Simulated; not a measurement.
# Collinear magnetic orders of VF3, part 2 of 2

Aim: find out whether VF3 carries moments, and which collinear order costs least.

Plane-wave spin-polarised DFT; first run at PBEsol with U = 3.2 eV on V d; each input names its own settings.

So far, largest site moment (μB): step 2 (run 1 (ferro ++)) 1.53; step 4 (run 3 (antiferro q=(0,1/2,1/2) +−−+)) 1.53; step 5 (order 4, typed as antiferro q=(0,1/2,1/2) +−+−) 1.52; step 6 (order 5, typed as antiferro q=(1/2,1/2,1/2) +−+−) 1.52; step 7 (start 6: antiferro q=(0,0,1/2) +−+−) 1.52.

In doubt: couplings from runs with rigid moments are approximate, which bears on exchange couplings and what follows from them.

## 8. Run 7 (antiferro +−)

An open shell under U can end in several orbital states, so this order is run again from the occupation matrices of the lowest run so far.

input.yaml reads:

```yaml
crystal:
  lattice:
    - [2.584, 1.4918730956, 4.4793333333]
    - [-2.584, 1.4918730956, 4.4793333333]
    - [0.0, -2.9837461912, 4.4793333333]
  atoms:
    - { symbol: V, position: [0.0, 0.0, 0.0], spin: 2.0 }
    - { symbol: V, position: [0.5, 0.5, 0.5], spin: -2.0 }
    - { symbol: F, position: [0.6501, 0.8499, 0.25] }
    - { symbol: F, position: [0.25, 0.6501, 0.8499] }
    - { symbol: F, position: [0.8499, 0.25, 0.6501] }
    - { symbol: F, position: [0.3499, 0.1501, 0.75] }
    - { symbol: F, position: [0.75, 0.3499, 0.1501] }
    - { symbol: F, position: [0.1501, 0.75, 0.3499] }
magnetization:
  spin_polarized: true
kpoints:
  mp_grid: { grid: [6, 6, 6] }
hamiltonian:
  xc: pbesol
  hubbard:
    occupation_matrices:
      a0_more:
        matrix:
          - [0.1356, 0.0069, 0.0775, -0.0652, 0.0637]
          - [0.0069, 0.5262, 0.0118, -0.3057, -0.2375]
          - [0.0775, 0.0118, 0.5421, -0.2337, 0.2991]
          - [-0.0652, -0.3057, -0.2337, 0.6388, 0.0167]
          - [0.0637, -0.2375, 0.2991, 0.0167, 0.6592]
      a0_less:
        matrix:
          - [0.087, 0.0015, -0.0008, 0.0012, -0.0015]
          - [0.0015, 0.1405, 0.002, 0.0366, 0.0325]
          - [-0.0008, 0.002, 0.1416, 0.0323, -0.0349]
          - [0.0012, 0.0366, 0.0323, 0.1004, 0.0002]
          - [-0.0015, 0.0325, -0.0349, 0.0002, 0.1028]
      a1_more:
        matrix:
          - [0.1356, 0.0705, -0.0328, 0.0878, -0.0246]
          - [0.0705, 0.5484, -0.001, 0.2991, -0.2375]
          - [-0.0328, -0.001, 0.5199, -0.2337, -0.3057]
          - [0.0878, 0.2991, -0.2337, 0.6396, 0.0172]
          - [-0.0246, -0.2375, -0.3057, 0.0172, 0.6584]
      a1_less:
        matrix:
          - [0.087, 0.0001, 0.0017, -0.0019, 0.0003]
          - [0.0001, 0.1431, 0.0005, -0.0353, 0.033]
          - [0.0017, 0.0005, 0.139, 0.0317, 0.0362]
          - [-0.0019, -0.0353, 0.0317, 0.102, 0.0011]
          - [0.0003, 0.033, 0.0362, 0.0011, 0.1011]
    sites:
      - { site: 0, l: d, u_eff: 3.2, starting_ns: [{ spin: up, occupation_matrix: a0_more }, { spin: down, occupation_matrix: a0_less }] }
      - { site: 1, l: d, u_eff: 3.2, starting_ns: [{ spin: up, occupation_matrix: a1_less }, { spin: down, occupation_matrix: a1_more }] }
    projectors: ortho-atomic
scf:
  occupations: { method: fermi_dirac, width: 0.02 }
  lower_state_search: "off"
checkpoint:
  write: ground.run
  compress: false
  write_wavefunctions: false
  write_every: 100000
```

On the command line:

```sh
dft run input.yaml --threads 4 --pin off --max-ram 8192MiB --backend cpu --events-out ev --progress --plain --runs-dir out
```

Elapsed: 52 s, on 4 threads of Arm Neoverse V1, shared host; peak memory 1.1 GiB; 3.5 min of CPU time.

The run ends antiferromagnetic, with moments up to 1.51 μB, 0.140 meV an atom below the first run in free energy.

It ends on the same state as the earlier run of this order.

## 9. Order 8, typed as ferro ++

An open shell under U can end in several orbital states, so this order is run again from the occupation matrices of the lowest run so far.

Changes to input.yaml since step 8:

```diff
@@ -7,3 +7,3 @@
     - { symbol: V, position: [0.0, 0.0, 0.0], spin: 2.0 }
-    - { symbol: V, position: [0.5, 0.5, 0.5], spin: -2.0 }
+    - { symbol: V, position: [0.5, 0.5, 0.5], spin: 2.0 }
     - { symbol: F, position: [0.6501, 0.8499, 0.25] }
@@ -52,3 +52,3 @@
       - { site: 0, l: d, u_eff: 3.2, starting_ns: [{ spin: up, occupation_matrix: a0_more }, { spin: down, occupation_matrix: a0_less }] }
-      - { site: 1, l: d, u_eff: 3.2, starting_ns: [{ spin: up, occupation_matrix: a1_less }, { spin: down, occupation_matrix: a1_more }] }
+      - { site: 1, l: d, u_eff: 3.2, starting_ns: [{ spin: up, occupation_matrix: a1_more }, { spin: down, occupation_matrix: a1_less }] }
     projectors: ortho-atomic
```

The job ended after 54 s (4 threads; peak memory 1 GiB).

The run ends ferromagnetic, with moments up to 1.53 μB.

It ends on the same state as the earlier run of this order.

## 10. Ranking

Lowest of the starts tried; no proof of the ground state. Ranking, by row:

```csv
typed order,final state,order kept,energy over the lowest (meV an atom),energy (meV a magnetic atom),largest moment (μB),net moment (μB a cell),atoms
"antiferro q=(0,1/2,1/2) +--+",antiferromagnetic,yes,0,0,1.526,0,16
"antiferro q=(0,1/2,1/2) +-+-",antiferromagnetic,yes,0.048,0.193,1.517,0,16
antiferro +-,antiferromagnetic,yes,0.065,0.26,1.508,0,8
ferro ++,ferromagnetic,yes,0.205,0.82,1.534,4,8
"antiferro q=(0,0,1/2) +-+-",antiferromagnetic,yes,0.258,1.03,1.52,0,16
"antiferro q=(1/2,1/2,1/2) +-+-",antiferromagnetic,yes,0.295,1.18,1.52,0,16
```

## 11. Against a Heisenberg model

Couplings from a run on the lowest state (rigid moments), the nearest shells, then any above a tenth of the largest J:

```csv
pair,distance (Å),mean J (meV),range within the shell (meV)
V–V,3.73,-0.0111,0.80
V–V,5.17,-0.0220,0.011
V–V,5.38,-0.0084,0.0087
V–V,6.37,8.3e-5,0
V–V,6.72,-0.00131,0
V–V,7.46,0.00594,0.016
V–V,8.21,3.0e-4,0
V–V,8.48,4.8e-4,0
```

With E = −Σ J e·e over ordered pairs, summed pair by pair out to 10.76 Å, the orders cost (meV a magnetic atom):

```csv
typed order,self-consistent,from the couplings
"antiferro q=(0,1/2,1/2) +--+",0.0,0.0
"antiferro q=(0,1/2,1/2) +-+-",0.2,4.2
antiferro +-,0.3,2.3
ferro ++,0.8,2.5
"antiferro q=(0,0,1/2) +-+-",1.0,2.3
"antiferro q=(1/2,1/2,1/2) +-+-",1.2,2.4
```

## 12. What came out

```yaml
lowest_state_found: antiferromagnetic (typed antiferro q=(0,1/2,1/2) +−−+)
largest_site_moment_in_that_state: 1.53 μB
net_moment_a_cell_in_that_state: 0 μB
next_state: antiferromagnetic, 0.193 meV a magnetic atom higher
```

What this shows: Of the runs that finished, the antiferromagnetic state from the start «antiferro q=(0,1/2,1/2) +−−+» lies lowest, with moments up to 1.53 μB, 0.19 meV a magnetic atom below the next, another antiferromagnetic state. The two lowest states lie so close that the mesh, the functional or spin–orbit coupling could swap them. The moments on V change by no more than 2 % between the orders, so they keep their size. The couplings rank the orders otherwise than the self-consistent runs; why was not tested.

To bear in mind: Only 6 distinct collinear end states were compared; further patterns, canted and longer-period orders are not in the ranking. The cell is a database entry; whether it is the phase that this substance takes at low temperature was not checked, so the results belong to this structure alone. The program's own search for lower states was off in the run that this rests on.

[Logs and program files are shortened in this print: banners, set-up blocks, solver, clock and traceback lines can be left out without a mark of their own.]

[Logs are printed without paths, hosts, clocks, repeated set-up lines and the standing remarks that a program may print on its own settings, such as how far it seeks lower states.]

[Hosts, paths, dates, database ids (printed as entryN), source tags and the programs' standing remarks are cut or masked in the printed files.]

[Where a cell is said to come from a database of computed structures, the database is the Materials Project.]
